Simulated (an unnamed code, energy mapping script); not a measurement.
# Calculated records

```
Spin model of MnF2 from collinear orders
1.0
     0.00000    0.00000    3.31070
     4.87380    0.00000    0.00000
     0.00000    4.87380    0.00000
Mn F
2 4
Direct
  0.00000 0.00000 0.00000
  0.50000 0.50000 0.50000
  0.00000 0.30530 0.30530
  0.50000 0.19470 0.80530
  0.00000 0.69470 0.69470
  0.50000 0.80530 0.19470
# method: HSE06 (and 4 further levels or steps)
# program: the unnamed code and energy mapping script 1
# settings of one run: cutoff 420 eV, 7×5×5 k-mesh, Fermi-Dirac occupations, smearing width 0.05 eV, collinear spin, starting moments 4.5 -4.5 0 0 0 0 μB
# notes: The program’s warnings: stability check not made. Level: HSE06. The state is antiferromagnetic; only a few collinear orders were tried. Couplings are for E = −Σ J e·e over ordered pairs of unit vectors. With a near shell that the orders cannot separate, no temperature is given.
# lowest order tried: compensated +− in cell B
# largest fitted value (a combination of shells), Mn–Mn at 3.82 Å: -1.44 meV
```

Wall times in the study that this comes from, which may hold more runs than are used here (unnamed code, MnF2, cutoff 420 eV), all on 1 × NVIDIA GB200 with 8 threads of Arm Neoverse V2, shared host:

| run | level | atoms | k-mesh | runs | wall time |
| --- | --- | --- | --- | --- | --- |
| SCF and linear-response U | PBEsol+U, spin-polarised | 12 | 4×4×4 | 1 | 25 s |
| SCF | PBEsol+U, spin-polarised | 12 | 6×5×5 | 3 | 2.2 to 2.7 s each |
| SCF | PBEsol+U, spin-polarised | 6 | 8×6×6 | 2 | 1.6 to 2.5 s each |
| SCF | PBEsol+U, spin-polarised | 12 | 6×6×6 | 3 | 1.9 to 3.2 s each |
| SCF | PBEsol+U, spin-polarised | 12 | 8×6×3 | 2 | 2.3 to 2.5 s each |
| SCF | HSE06, spin-polarised | 12 | 5×4×4 | 3 | 11 to 13 s each |
| SCF | HSE06, spin-polarised | 6 | 7×5×5 | 2 | 6.4 to 8.8 s each |
| SCF | HSE06, spin-polarised | 12 | 5×5×5 | 3 | 10 to 13 s each |
| SCF | HSE06, spin-polarised | 12 | 7×5×3 | 2 | 12 s each |

[Logs and program files are shortened in this print: banners, set-up blocks, solver, clock and traceback lines can be left out without a mark of their own.]

[Logs are printed without paths, hosts, clocks, repeated set-up lines and the standing remarks that a program may print on its own settings, such as how far it seeks lower states.]

[Hosts, paths, dates, database ids (printed as entryN), source tags and the programs' standing remarks are cut or masked in the printed files.]

[Where a cell is said to come from a database of computed structures, the database is the Materials Project.]
